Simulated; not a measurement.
## Charge state −1 of Sb_O in BaZrO3 (I4/mcm)

One charge state (−1) of a substitutional impurity in BaZrO3 (I4/mcm), run in a cell of 80 host atoms with 1 O taken out and 1 Sb put in.

Calculated with an electronic-structure code; plane-wave PAW DFT, PBEsol; relaxation and single points of a defect supercell at fixed charge in a uniform background.

**1. The starting structure**

The cell holds 80 atoms: 16 Ba, 16 Zr, 47 O and 1 Sb. Cell: a = 11.823 Å, b = 11.823 Å, c = 11.823 Å, α = 120.2°, β = 120.2°, γ = 89.7°. It derives from BaZrO3 (space group I4/mcm). Nearest the centre at fractional (0.613, 0.363, 0.476): Sb47 at 0.00 Å, Zr73 at 2.09 Å, Zr54 at 2.09 Å, Ba42 at 2.82 Å, Ba1 at 2.82 Å, O50 at 2.96 Å, O9 at 2.96 Å, O59 at 2.96 Å. The cell carries charge −1.

Screening for the image-charge correction: ε∞ = (4.93, 4.93, 4.98), ε0 = (57.05, 57.05, 52.85), computed on the host (DFPT, PBEsol).

The cell's shortest repeat is 11.8 Å.

**2. Relaxing the atoms, PBEsol**

Each atom starts 0.03 Å or so off its site in a random direction: a symmetric start keeps its symmetry, and would miss off-centre moves and Jahn–Teller distortions. Forces are taken at the zone centre alone. The cell holds 1 electron more than the neutral one, with a uniform background that keeps it neutral on the whole.

qm1.relax/input.yaml reads:

```yaml
crystal:
  lattice:
    - [-5.89717397, 5.89717397, 8.38024882]
    - [5.89717397, -5.89717397, 8.38024882]
    - [5.89717397, 5.89717397, -8.38024882]
  atoms:
    - { symbol: Ba, position: [0.375, 0.125, 0.25] }
    - { symbol: Ba, position: [0.125, 0.375, 0.25] }
    - { symbol: Zr, position: [0.0, 0.0, 0.0] }
    - { symbol: Zr, position: [0.25, 0.25, 0.0] }
    - { symbol: O, position: [0.375, 0.375, 0.0] }
    - { symbol: O, position: [0.125, 0.125, 0.0] }
    - { symbol: O, position: [0.11302813, 0.36302813, 0.47605625] }
    - { symbol: O, position: [0.38697187, 0.13697187, 0.02394375] }
    - { symbol: O, position: [0.36302813, 0.38697187, 0.25] }
    - { symbol: O, position: [0.13697187, 0.11302813, 0.25] }
    - { symbol: Ba, position: [0.375, 0.125, 0.75] }
    - { symbol: Ba, position: [0.125, 0.375, 0.75] }
    - { symbol: Zr, position: [0.0, 0.0, 0.5] }
    - { symbol: Zr, position: [0.25, 0.25, 0.5] }
    - { symbol: O, position: [0.375, 0.375, 0.5] }
    - { symbol: O, position: [0.125, 0.125, 0.5] }
    - { symbol: O, position: [0.11302813, 0.36302813, 0.97605625] }
    - { symbol: O, position: [0.38697187, 0.13697187, 0.52394375] }
    - { symbol: O, position: [0.36302813, 0.38697187, 0.75] }
    - { symbol: O, position: [0.13697187, 0.11302813, 0.75] }
    - { symbol: Ba, position: [0.375, 0.625, 0.25] }
    - { symbol: Ba, position: [0.125, 0.875, 0.25] }
    - { symbol: Zr, position: [0.0, 0.5, 0.0] }
    - { symbol: Zr, position: [0.25, 0.75, 0.0] }
    - { symbol: O, position: [0.375, 0.875, 0.0] }
    - { symbol: O, position: [0.125, 0.625, 0.0] }
    - { symbol: O, position: [0.11302813, 0.86302813, 0.47605625] }
    - { symbol: O, position: [0.38697187, 0.63697187, 0.02394375] }
    - { symbol: O, position: [0.36302813, 0.88697187, 0.25] }
    - { symbol: O, position: [0.13697187, 0.61302813, 0.25] }
    - { symbol: Ba, position: [0.375, 0.625, 0.75] }
    - { symbol: Ba, position: [0.125, 0.875, 0.75] }
    - { symbol: Zr, position: [0.0, 0.5, 0.5] }
    - { symbol: Zr, position: [0.25, 0.75, 0.5] }
    - { symbol: O, position: [0.375, 0.875, 0.5] }
    - { symbol: O, position: [0.125, 0.625, 0.5] }
    - { symbol: O, position: [0.11302813, 0.86302813, 0.97605625] }
    - { symbol: O, position: [0.38697187, 0.63697187, 0.52394375] }
    - { symbol: O, position: [0.36302813, 0.88697187, 0.75] }
    - { symbol: O, position: [0.13697187, 0.61302813, 0.75] }
    - { symbol: Ba, position: [0.875, 0.125, 0.25] }
    - { symbol: Ba, position: [0.625, 0.375, 0.25] }
    - { symbol: Zr, position: [0.5, 0.0, 0.0] }
    - { symbol: Zr, position: [0.75, 0.25, 0.0] }
    - { symbol: O, position: [0.875, 0.375, 0.0] }
    - { symbol: O, position: [0.625, 0.125, 0.0] }
    - { symbol: Sb, position: [0.61302813, 0.36302813, 0.47605625] }
    - { symbol: O, position: [0.88697187, 0.13697187, 0.02394375] }
    - { symbol: O, position: [0.86302813, 0.38697187, 0.25] }
    - { symbol: O, position: [0.63697187, 0.11302813, 0.25] }
    - { symbol: Ba, position: [0.875, 0.125, 0.75] }
    - { symbol: Ba, position: [0.625, 0.375, 0.75] }
    - { symbol: Zr, position: [0.5, 0.0, 0.5] }
    - { symbol: Zr, position: [0.75, 0.25, 0.5] }
    - { symbol: O, position: [0.875, 0.375, 0.5] }
    - { symbol: O, position: [0.625, 0.125, 0.5] }
    - { symbol: O, position: [0.61302813, 0.36302813, 0.97605625] }
    - { symbol: O, position: [0.88697187, 0.13697187, 0.52394375] }
    - { symbol: O, position: [0.86302813, 0.38697187, 0.75] }
    - { symbol: O, position: [0.63697187, 0.11302813, 0.75] }
    - { symbol: Ba, position: [0.875, 0.625, 0.25] }
    - { symbol: Ba, position: [0.625, 0.875, 0.25] }
    - { symbol: Zr, position: [0.5, 0.5, 0.0] }
    - { symbol: Zr, position: [0.75, 0.75, 0.0] }
    - { symbol: O, position: [0.875, 0.875, 0.0] }
    - { symbol: O, position: [0.625, 0.625, 0.0] }
    - { symbol: O, position: [0.61302813, 0.86302813, 0.47605625] }
    - { symbol: O, position: [0.88697187, 0.63697187, 0.02394375] }
    - { symbol: O, position: [0.86302813, 0.88697187, 0.25] }
    - { symbol: O, position: [0.63697187, 0.61302813, 0.25] }
    - { symbol: Ba, position: [0.875, 0.625, 0.75] }
    - { symbol: Ba, position: [0.625, 0.875, 0.75] }
    - { symbol: Zr, position: [0.5, 0.5, 0.5] }
    - { symbol: Zr, position: [0.75, 0.75, 0.5] }
    - { symbol: O, position: [0.875, 0.875, 0.5] }
    - { symbol: O, position: [0.625, 0.625, 0.5] }
    - { symbol: O, position: [0.61302813, 0.86302813, 0.97605625] }
    - { symbol: O, position: [0.88697187, 0.63697187, 0.52394375] }
    - { symbol: O, position: [0.86302813, 0.88697187, 0.75] }
    - { symbol: O, position: [0.63697187, 0.61302813, 0.75] }
  host:
    repeats: [2, 2, 2]
    atoms:
      - { symbol: Ba, position: [0.75, 0.25, 0.5] }
      - { symbol: Ba, position: [0.25, 0.75, 0.5] }
      # ... 8 more atoms of the perfect host
total_charge: -1
basis:
  ecutwfc: 420
  xc_grid: 2
hamiltonian:
  xc: pbesol
kpoints:
  mp_grid: { grid: [1, 1, 1] }
scf:
  occupations: { method: fixed }
  max_iter: 100
output:
  forces: true
  charged_corrections:
    epsilon: [4.93, 4.93, 4.98]
    static_epsilon: [57.05, 57.05, 52.85]
    defect_position: [0.619684, 0.369684, 0.489367]
relax:
  f_tol: 0.02
  max_steps: 80
  random_displacement: { amplitude: 0.03, seed: 7381 }
checkpoint:
  write: "../qm1.relax.run"
  compress: false
  write_wavefunctions: true
  write_every: 100000
```

The run is started by

```bash
$ dft run input.yaml --threads 4 --pin off --max-ram 6594MiB --backend cpu --events-out ev --progress --plain --runs-dir out
```

Numbers of over 12 decimals in the logs are rounded to 6 here.

Output:

```text
[... repeated set-up lines and file paths are left out, and long positions are rounded to six places ...]
Engine: dft, aarch64-unknown-linux-gnu
Pseudopotentials: kind: paw
Pseudopotential: Ba, paw, valence charge 10, recommended cutoff 420 eV (normal), Ba.paw
Pseudopotential: Zr, paw, valence charge 12, recommended cutoff 420 eV (normal), Zr.paw
Pseudopotential: O, paw, valence charge 6, recommended cutoff 420 eV (normal), O.paw
Pseudopotential: Sb, paw, valence charge 15, recommended cutoff 420 eV (normal), Sb.paw
Functional definition: PBEsol
  exchange = pbesol_x
  correlation = pbesol_c
Crystal: 80 atoms, lattice volume = 1165.748 Å³
Basis set: ecut = 420 eV, 22805 PW (Γ), exchange–correlation on 160×160×160 points (8 copies of the dense FFT grid, shifted against one another)
Bands: 405, of which v1, the nominal top of the filled ones, is band 325 counted from 1 (324 counted from 0)
Symmetry: 1 space group operations
k-points: 1
Non-local potential: Ba, projectors of the file, l = 0: 3, l = 1: 2, l = 2: 2, l = 3: 2
Non-local potential: Zr, projectors of the file, l = 0: 3, l = 1: 2, l = 2: 2, l = 3: 2
Non-local potential: O, projectors of the file, l = 0: 2, l = 1: 2, l = 2: 1
Non-local potential: Sb, projectors of the file, l = 0: 2, l = 1: 2, l = 2: 2, l = 3: 2
PAW form: soft (Blöchl's): semilocal exchange-correlation on the pseudo side does not see the compensation charge
PAW frozen core: Ba, regenerated for the run's functional, and the local potential with it (the file was generated under x = pbe(κ = 0.804, μ = 0.219515), c = pbe(β = 0.066725))
PAW frozen core: Zr, regenerated for the run's functional, and the local potential with it (the file was generated under x = pbe(κ = 0.804, μ = 0.219515), c = pbe(β = 0.066725))
PAW frozen core: O, regenerated for the run's functional, and the local potential with it (the file was generated under x = pbe(κ = 0.804, μ = 0.219515), c = pbe(β = 0.066725))
PAW frozen core: Sb, regenerated for the run's functional, and the local potential with it (the file was generated under x = pbe(κ = 0.804, μ = 0.219515), c = pbe(β = 0.066725))
PAW one-centre angular grid: Ba, 194 points (default); XC on 64 Gauss nodes
PAW one-centre angular grid: Zr, 590 points (default); XC on 64 Gauss nodes
PAW one-centre angular grid: O, 110 points (default); XC on 64 Gauss nodes
PAW one-centre angular grid: Sb, 590 points (default); XC on 64 Gauss nodes
Initial density: superposition of atomic densities (neutral atoms scaled as one to the charged cell's electrons: chi_scale 0, normalization atom), corrected by the library's trained network
Initial wavefunctions: pseudopotential atomic-orbital guess
Functional: x = pbesol(κ = 0.804, μ = 0.123457), c = pbesol(β = 0.046)
SCF iter   1: F=—  HF=-192744.819592 eV  |F-HF|=—  |Δ(HF+E_count)|=         —  Δρ=1.70e-2  dr2=3.67e0  ethr=1.77e-3  ⟨swp⟩=5.0  Hψ=1432  notcnv=0  defer=76
preconditioner: auto → Resta (q_TF=auto, 2.475 Å⁻¹)  ε∞=5.0  [insulator: Δε(μ)=1.007 eV  Ē_g=11.916 eV  n_scr=306 (ndim 8)  ℏωp=23.8 eV  f_vac=0.000  ε∞_Penn≈5.0]
SCF iter   2: F=—  HF=-192743.974661 eV  |F-HF|=—  |Δ(HF+E_count)|=   8.45e-1  Δρ=4.89e-3  dr2=3.64e-1  ethr=5.65e-4  ⟨swp⟩=2.0  Hψ=582  notcnv=0  defer=77
SCF iter   3: F=—  HF=-192743.897165 eV  |F-HF|=—  |Δ(HF+E_count)|=   7.75e-2  Δρ=2.07e-3  dr2=8.95e-2  ethr=5.60e-5  ⟨swp⟩=3.0  Hψ=582  notcnv=0  defer=78
SCF iter   4: F=—  HF=-192743.876425 eV  |F-HF|=—  |Δ(HF+E_count)|=   2.07e-2  Δρ=9.38e-4  dr2=2.18e-2  ethr=1.38e-5  ⟨swp⟩=3.0  Hψ=645  notcnv=0  defer=78
SCF iter   5: F=—  HF=-192743.870860 eV  |F-HF|=—  |Δ(HF+E_count)|=   5.56e-3  Δρ=3.14e-4  dr2=1.67e-3  ethr=3.36e-6  ⟨swp⟩=3.0  Hψ=661  notcnv=0  defer=78
SCF iter   6: F=—  HF=-192743.871673 eV  |F-HF|=—  |Δ(HF+E_count)|=   8.13e-4  Δρ=9.97e-5  dr2=1.17e-4  ethr=2.56e-7  ⟨swp⟩=3.0  Hψ=744  notcnv=0  defer=77
SCF iter   7: F=-192743.871665 eV  HF=-192743.871665 eV  |F-HF|=2.51e-7  |Δ(HF+E_count)|=   8.57e-6  Δρ=2.10e-5  dr2=7.12e-6  ethr=1.54e-9  ⟨swp⟩=3.0  Hψ=1715  notcnv=0
SCF 1 converged in 7 iterations: F = -192743.871665 eV  dr2 = 7.12e-6
  greatest PAW one-centre occupation: 1.003 electrons in one spin orbital (limit 2), on the Sb atom at site 46 (counted from 0), in its partial waves of l = 2
relax step   1: F+E_penalty+E_count = -192743.87166457 eV  Δ(F+E_penalty+E_count) = +0.000e0 eV  max|allowed force component| = 1.286e1 eV/Å  Δτ_max = 0.0000 Å  (7 SCF iters, dr2 threshold 1.00e-5 eV, accepted)
[... the SCF cycles and remarks between the steps are left out from here to the last step ...]
relax step   2: F+E_penalty+E_count = -192748.63325719 eV  Δ(F+E_penalty+E_count) = -4.762e0 eV  max|allowed force component| = 3.305e0 eV/Å  Δτ_max = 0.1945 Å  (6 SCF iters, dr2 threshold 1.00e-4 eV, accepted)
relax step   3: F+E_penalty+E_count = -192750.84770336 eV  Δ(F+E_penalty+E_count) = -2.214e0 eV  max|allowed force component| = 1.201e0 eV/Å  Δτ_max = 0.1949 Å  (7 SCF iters, dr2 threshold 1.00e-4 eV, accepted)
relax step   4: F+E_penalty+E_count = -192752.05015255 eV  Δ(F+E_penalty+E_count) = -1.202e0 eV  max|allowed force component| = 6.876e-1 eV/Å  Δτ_max = 0.2000 Å  (6 SCF iters, dr2 threshold 9.52e-5 eV, accepted)
relax step   5: F+E_penalty+E_count = -192752.64003011 eV  Δ(F+E_penalty+E_count) = -5.899e-1 eV  max|allowed force component| = 2.918e-1 eV/Å  Δτ_max = 0.2000 Å  (6 SCF iters, dr2 threshold 6.24e-5 eV, accepted)
relax step   6: F+E_penalty+E_count = -192752.63003768 eV  Δ(F+E_penalty+E_count) = +9.992e-3 eV  max|allowed force component| = 5.448e-1 eV/Å  Δτ_max = 0.2000 Å  (7 SCF iters, dr2 threshold 1.53e-5 eV, rejected (line search))
relax step   7: F+E_penalty+E_count = -192752.79056063 eV  Δ(F+E_penalty+E_count) = -1.505e-1 eV  max|allowed force component| = 9.968e-2 eV/Å  Δτ_max = 0.1000 Å  (9 SCF iters, accepted)
relax step   8: F+E_penalty+E_count = -192752.80243993 eV  Δ(F+E_penalty+E_count) = -1.188e-2 eV  max|allowed force component| = 3.914e-2 eV/Å  Δτ_max = 0.0413 Å  (7 SCF iters, dr2 threshold 1.16e-6 eV, accepted)
relax step   9: F+E_penalty+E_count = -192752.80329570 eV  Δ(F+E_penalty+E_count) = -8.558e-4 eV  max|allowed force component| = 2.160e-2 eV/Å  Δτ_max = 0.0109 Å  (7 SCF iters, accepted)
relax step  10: F+E_penalty+E_count = -192752.80305375 eV  Δ(F+E_penalty+E_count) = +2.420e-4 eV  max|allowed force component| = 3.664e-2 eV/Å  Δτ_max = 0.0048 Å  (6 SCF iters, rejected (line search))
SCF iter   1: F=—  HF=-192752.802417 eV  |F-HF|=—  |Δ(HF+E_count)|=         —  Δρ=1.52e-4  dr2=4.78e-4  ethr=5.93e-7  ⟨swp⟩=5.0  Hψ=796  notcnv=0  defer=78
SCF iter   2: F=—  HF=-192752.802323 eV  |F-HF|=—  |Δ(HF+E_count)|=   9.34e-5  Δρ=7.16e-5  dr2=9.01e-5  ethr=7.36e-8  ⟨swp⟩=2.0  Hψ=679  notcnv=0  defer=74
SCF iter   3: F=—  HF=-192752.803445 eV  |F-HF|=—  |Δ(HF+E_count)|=   1.12e-3  Δρ=4.24e-5  dr2=2.60e-5  ethr=1.39e-8  ⟨swp⟩=3.0  Hψ=576  notcnv=0  defer=74
SCF iter   4: F=—  HF=-192752.803439 eV  |F-HF|=—  |Δ(HF+E_count)|=   5.46e-6  Δρ=9.20e-6  dr2=1.21e-6  ethr=4.00e-9  ⟨swp⟩=2.0  Hψ=554  notcnv=0  defer=74
SCF iter   5: F=—  HF=-192752.803439 eV  |F-HF|=—  |Δ(HF+E_count)|=   1.65e-7  Δρ=4.12e-6  dr2=1.76e-7  ethr=1.87e-10  ⟨swp⟩=2.0  Hψ=578  notcnv=0  defer=74
SCF iter   6: F=-192752.803439 eV  HF=-192752.803439 eV  |F-HF|=2.02e-8  |Δ(HF+E_count)|=   1.39e-8  Δρ=1.88e-6  dr2=3.75e-8  ethr=1.54e-11  ⟨swp⟩=4.0  Hψ=1384  notcnv=0
SCF 11 converged in 6 iterations: F = -192752.803439 eV  dr2 = 3.75e-8
relax step  11: F+E_penalty+E_count = -192752.80343909 eV  Δ(F+E_penalty+E_count) = -1.434e-4 eV  max|allowed force component| = 5.742e-3 eV/Å  Δτ_max = 0.0024 Å  (6 SCF iters, accepted)
NSCF: frozen V_eff on 1 k-points
the band table was solved once a step of the walk had ended and its energy, with any forces and stress, was formed, with the checks that follow a solve (1626 applications of the Hamiltonian). They found nothing against the state; [...]
SCF converged after 6 iterations
Free energy (F): -192752.803439 eV
Harris-Foulkes:  -192752.803439 eV  (|F-HF|=2.02e-8)
Internal energy: -192752.803439 eV  (E = F + TS)
E sigma→0 (E₀):  -192752.803439 eV
Fermi energy:    12.280765 eV
--- Per-component energies (eV) ---
  E_band       = -1406.836972
  E_kinetic    = 16600.805565
  E_local      = -31543.075478  (includes V_loc(G=0)·N_el)
  E_nonlocal   = 4808.504388
  E_hartree    = 11299.221549
  E_xc         = -8892.979606
  E_vxc        = -9829.370832  (∫ρ·V_xc dr)
  E_paw        = -140289.963337  (= ΣΔE_a)
  E_vpaw       = -4042.257816  (= ΣTr[D̂ρ^β])
  E_aug_tail   = 0.115598  (compensation charges beyond the density's cutoff)
  E_ewald      = -44742.496965
  E_core_change = 7.064846  (= ΣΔE_core)
  E_smearing   = -0.000000  (= −TS)
  E_closure    = 0.000000  (closes the sum)
  E_deformation_potential = -21.080286  (in the stress; not in F)
  Σ components = -192752.803439   (vs F -192752.803439, Δ=0.00e0)
--- Forces (eV/Å), atoms counted from 1 ---
  atom   1  Ba     0.00143965     0.00134331     0.00207959
  atom   2  Ba     0.00011056     0.00011927    -0.00190905
  [... 39 atoms left out ...]
  atom  42  Ba     0.00186642     0.00136021    -0.00126776
  [... 4 atoms left out ...]
  atom  47  Sb    -0.00195147    -0.00574221     0.00053083
  [... 6 atoms left out ...]
  atom  54  Zr    -0.00036338    -0.00281527     0.00100120
  atom  55  O     -0.00118452     0.00061769     0.00089520
  atom  56  O      0.00012355    -0.00008052    -0.00168629
  [... 2 atoms left out ...]
  atom  59  O      0.00164386     0.00304157     0.00004015
  [... 13 atoms left out ...]
  atom  73  Zr    -0.00324919     0.00139344     0.00187753
  [... 2 atoms left out ...]
  atom  76  O      0.00120239    -0.00152718     0.00041738
  [... 3 atoms left out ...]
  atom  80  O      0.00126868     0.00146871    -0.00034100
  max |Σ_I F_I| component: 1.32e-5 eV/Å
--- Charged-cell corrections in eV (Makov–Payne, q = -1.000 e, ε = [57.050, 57.050, 52.850]) ---
  F (periodic)     = -192752.803439  (uncorrected; the corrections below are reported, never added to it)
  E_corr1          = +0.035527  (monopole, q²α_M/2ε̄L, of the cell on which ε is isotropic)
  F Makov-Payne    = -192752.767912  (F + E_corr1; no measured alignment; for a localised charge, not one spread in a band: unchecked)
  no potential alignment in this run, which stands beside a crystal: run the host's input off dft write-host-input, and read the two finished runs by dft place-levels (neither reads a slab, a wire or a sheet, whose cell leaves a vacuum)
--- Band table (eV) ---
  k-point 0: bands = ["-37.0249", "-37.0231", "-37.0230", "-37.0213", [... 397 left out ...] "17.2383", "17.2871", "17.2880", "17.3140"]
--- Relaxed structure (11 steps of the walk, 9 accepted, 0 SCFs on fresh bases) ---
  F+E_penalty+E_count = -192752.80343909 eV   max|allowed force component| = 5.742e-3 eV/Å
  atoms:
    - { symbol: Ba, position: [0.347574, 0.097560, 0.226486] }
    - { symbol: Ba, position: [0.111223, 0.371767, 0.243050] }
    [... 39 atoms left out ...]
    - { symbol: Ba, position: [0.629287, 0.379282, 0.226673] }
    [... 4 atoms left out ...]
    - { symbol: Sb, position: [0.603355, 0.353338, 0.456596] }
    [... 6 atoms left out ...]
    - { symbol: Zr, position: [0.772461, 0.219161, 0.491350] }
    - { symbol: O, position: [0.902285, 0.352249, 0.503366] }
    - { symbol: O, position: [0.651568, 0.101052, 0.503177] }
    [... 2 atoms left out ...]
    - { symbol: O, position: [0.873010, 0.382929, 0.755772] }
    [... 13 atoms left out ...]
    - { symbol: Zr, position: [0.469168, 0.522460, 0.491352] }
    [... 2 atoms left out ...]
    - { symbol: O, position: [0.602248, 0.652219, 0.503309] }
    [... 3 atoms left out ...]
    - { symbol: O, position: [0.633004, 0.623112, 0.755795] }
```

Run time: 96 s. Hardware: 4 threads of Arm Neoverse V2, shared host; peak memory 1.8 GiB; 6 min of CPU time.

The steps of the relaxation:

```
step  energy less that of the first step (eV)  largest force component (eV/Å)
   1                                   0.0000                         12.8647
   2                                  -4.7616                          3.3054
   3                                  -6.9760                          1.2006
   4                                  -8.1785                          0.6876
   5                                  -8.7684                          0.2918
   6                                  -8.7584                          0.5448
   7                                  -8.9189                          0.0997
   8                                  -8.9308                          0.0391
   9                                  -8.9316                          0.0216
  10                                  -8.9314                          0.0366
  11                                  -8.9318                          0.0057
```

Relaxation steps 6, 10 were tried and not accepted.

The atoms that moved most (Å, from the sites as typed, ahead of the random displacement, the mean shift of all atoms taken out):

| atom | dx | dy | dz | length |
| --- | --- | --- | --- | --- |
| O58 | 0.142 | 0.488 | 0.002 | 0.508 |
| O38 | 0.488 | 0.142 | 0.002 | 0.508 |
| O9 | 0.359 | -0.359 | 0.000 | 0.508 |
| O50 | -0.359 | 0.359 | 0.000 | 0.508 |
| Zr54 | -0.367 | 0.262 | 0.000 | 0.451 |
| Zr73 | 0.262 | -0.367 | 0.000 | 0.451 |
| O56 | -0.281 | 0.315 | -0.007 | 0.422 |
| O15 | 0.315 | -0.279 | -0.007 | 0.421 |

The largest force component ends at 0.0057 eV/Å, within the tolerance of 0.02 eV/Å. The energy fell by 8.93 eV, counted from the randomly displaced start.

Neighbours of Sb47 at the end:

| atom | distance (Å) |
| --- | --- |
| Zr54 | 2.546 |
| Zr73 | 2.546 |
| Ba1 | 3.041 |
| Ba42 | 3.042 |
| O59 | 3.199 |
| O80 | 3.200 |
| Ba52 | 3.206 |
| Ba71 | 3.206 |

(Continued in part 2 of 2.)

[Logs are printed without paths, hosts, clocks, repeated set-up lines and the standing remarks that a program may print on its own settings, such as how far it seeks lower states.]

[Hosts, paths, dates, database ids (printed as entryN), source tags and the programs' standing remarks are cut or masked in the printed files.]

[A defect's name tells the site on which it was built; relaxed atoms can leave that site.]

[For some hosts the program warned that the k-mesh of the response run may be too coarse for force constants and the static dielectric constant; such warnings are not shown here.]
